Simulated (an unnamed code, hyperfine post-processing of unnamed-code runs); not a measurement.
# Fermi-contact shifts in LiMnF4, part 2 of 2

How far does Mn shift the 7Li and 19F resonances of LiMnF4 at 330 K?

DFT, r2SCAN, plane-wave PAW, default files, collinear spin, scalar-relativistic.

So far. Step 2 (All moments parallel): Spin density in the ac plane of the conventional cell at fractional y = 0.119, with atoms of F within 0.2 Å of it.

### Step 3. One ion reversed at a time (continued)

The parallel state has -14708.1876 eV at zero smearing. Each flip reverses one ion with all its periodic images. It gives an energy and, by half the change of the contact field, the share of that set of ions in each shift at 330 K (ppm; atoms of one site can get unlike shares):

```
atom reversed  energy (eV)  change (meV)        Li        F(1)         F(2)         F(3)        F(4)
          Mn1  -14708.2104         -22.9  93 / 107  556 / 3630  4030 / 8960  4100 / 7630  572 / 3520
```

In mean-field theory Θ = ΔE (S + 1) / (6 S k_B): Θ = -66 K. Couplings between an ion and its own images are missing, but in this cell they lie beyond the nearest magnetic neighbours. Θ = 0 is used for the shifts.

### Step 4. Other levels of theory

Spin transfer to the ligands hangs on how far the functional delocalises the open shell, so other levels show how much the fields depend on it.

Contact fields (T) with all moments parallel; times on 4 threads of Arm Neoverse V1, shared host. PBE0 ran on a 3×3×4 mesh, against 5×5×5 for the first row. Each level takes the cutoff that its files ask for.

```
            level  moment (μB)   time      Li   F(1)  F(2)  F(3)   F(4)
           r2SCAN         8.00   74 s  0.0490   1.03  3.19  2.88   1.00
           PBEsol         8.00   26 s  0.0672  0.453  2.61  2.30  0.438
r2SCAN +U Mn 1 eV         8.00   61 s  0.0444  0.921  2.98  2.68  0.898
             PBE0         8.00  100 s  0.0365  0.615  2.38  2.11  0.595
```

### Step 5. Shifts at temperature

The shift is δ = B · g μB (S + 1) / (3 k_B (T − Θ)) with g = 2; at 330 K and Θ = 0 K one tesla gives 4071 ppm. The anisotropy is a sum over point dipoles on the Mn ions, scaled alike; on atoms bound to Mn, spin in their own p shell adds an anisotropy that this leaves out.

```
site  nucleus  δ_iso (ppm)  with the calculated Θ  reduced anisotropy (ppm)  asymmetry
  Li      7Li          199                    166                       992       0.11
F(1)      19F         4180                   3480                      4390       0.24
F(2)      19F        13000                  10800                      4310       0.33
F(3)      19F        11700                   9760                      4330       0.29
F(4)      19F         4090                   3400                      4360       0.26
```

The reduced anisotropy is δ_zz − δ_iso, with zz the principal value farthest from δ_iso. The Weiss constant adds its own doubt: exchange couplings from semilocal functionals can miss even their sign, and a Θ lower by 100 K would lower every shift by 23 %.

7Li MAS at 4.7 T (77.8 MHz), 62.5 kHz, 330 K; contact and dipolar shift alone, no orbital or quadrupolar part; lines under 1.5 % of the strongest are left out. NMR lines, with heights relative to the strongest:

```
position (ppm)      label  intensity
        -604.1      Li -1         13
         199.4  Li centre        100
        1003.0      Li +1        9.0
        1806.6      Li +2        2.7
```

### Step 6. A run that failed

One trial run was spoilt on purpose (fixed occupations whatever the gap).

Contents of input.yaml:

```yaml
crystal:
  lattice:
    - [5.639524, -2.751385, 0.0]
    - [5.639524, 2.751385, 0.0]
    - [-2.058846, 0.0, 4.476823]
  atoms:
    - { symbol: Mn, position: [0.9918717826, 0.4978185268, 0.9994408216], spin: 4.0 }
    - { symbol: Mn, position: [0.4978185268, 0.9918717826, 0.4994408216], spin: 4.0 }
    - { symbol: F, position: [0.5072957098, 0.26961136, 0.7989086238] }
    - { symbol: F, position: [0.9617207229, 0.7150340403, 0.7999549387] }
    - { symbol: F, position: [0.26961136, 0.5072957098, 0.2989086238] }
    - { symbol: F, position: [0.7150340403, 0.9617207229, 0.2999549387] }
    - { symbol: F, position: [0.0217293395, 0.2787398646, 0.1946184514] }
    - { symbol: F, position: [0.481211868, 0.7198788146, 0.1947757518] }
    - { symbol: F, position: [0.2787398646, 0.0217293395, 0.6946184514] }
    - { symbol: F, position: [0.7198788146, 0.481211868, 0.6947757518] }
    - { symbol: Li, position: [0.6626997065, 0.3277842644, 0.2460284128] }
    - { symbol: Li, position: [0.3277842644, 0.6626997065, 0.7460284128] }
magnetization:
  spin_polarized: true
kpoints:
  mp_grid: { grid: [5, 5, 5] }
scf:
  lower_state_search: "off"
  occupations: { method: fixed }
  max_iter: 100
hamiltonian:
  xc: r2scan
output:
  efg:
    contact_densities: true
    quadrupole_moments_barn: { Mn: 0.33, Li: -0.0401 }
  forces: true
```

Started as:

```sh
dft run input.yaml --threads 4 --pin off --max-ram 8192MiB --backend cpu --events-out ev --progress --plain --runs-dir out
```

Log:

```text
Error: inconsistent input (scf.occupations.method, magnetization): a σ = 0 step fill (method: fixed, or a smearing width below the step floor) with no hard lock on the total moment puts the same N_el/2 bands in each spin channel, which gives a total moment of zero, but the starting moments sum to +8.0000 μB; make the starting moments (crystal.atoms[].spin / magnetization.per_species / magnetization.initial_magnetization) sum to zero, or set magnetization.spin_locking.lock_magnetization: hard with an even integer magnetization.initial_magnetization, or use a smearing method with a finite width, such as fermi_dirac
```

It took 0.12 s on 4 threads of Arm Neoverse V1, shared host; peak memory 0.071 GiB.

The program refused it. It gives no fields.

### Step 7. What came out

- spin of Mn: 2.00
- Weiss constant, mean field (rough, not used): -66 K
- 7Li contact shift at 330 K, Θ = 0 K: 199 ppm
- 19F contact shift at 330 K, Θ = 0 K: 4180, 13000, 11700, 4090 ppm

What this shows: At 330 K the Mn moments shift 7Li on Li by 199 ppm, 19F on F(1) by 4180 ppm, 19F on F(2) by 13000 ppm, 19F on F(3) by 11700 ppm and 19F on F(4) by 4090 ppm, scaled with a pure Curie law. No measured Weiss constant is at hand, and the one from single flips is too rough to scale with, so the shifts are given for a pure Curie law; each 30 K of Θ would move them by about 9 %. The calculated Θ of -66 K would multiply them by 0.83. Over the levels shown that keep the moment, the field at Li runs from 0.0365 T (PBE0) to 0.0672 T (PBEsol). 1 further run of this session (trial settings, or flips that did not finish) is not shown. All this holds only well above the ordering temperature and the strongest exchange, neither of which is computed. The orbital (chemical) shift and the pseudocontact shift from g anisotropy are not included. For anions bound to the magnetic ion the point-dipole anisotropy lacks the spin in their own p orbitals, and their lines are broad and relax fast. On F(1), F(2), F(3) and F(4) total and valence fields differ by over a quarter of the total (by up to 0.59 times the total); that core part hangs on the functional and on the program's treatment of the cores, and where it exceeds the total neither size nor sign of the shift is settled. The dipole sum is for a spherical crystallite; bulk susceptibility, which broadens real lines, and quadrupolar couplings are left out.

[Logs are printed without paths, hosts, clocks, repeated set-up lines and the standing remarks that a program may print on its own settings, such as how far it seeks lower states.]

[Hosts, paths, dates, database ids (printed as entryN), source tags and the programs' standing remarks are cut or masked in the printed files.]
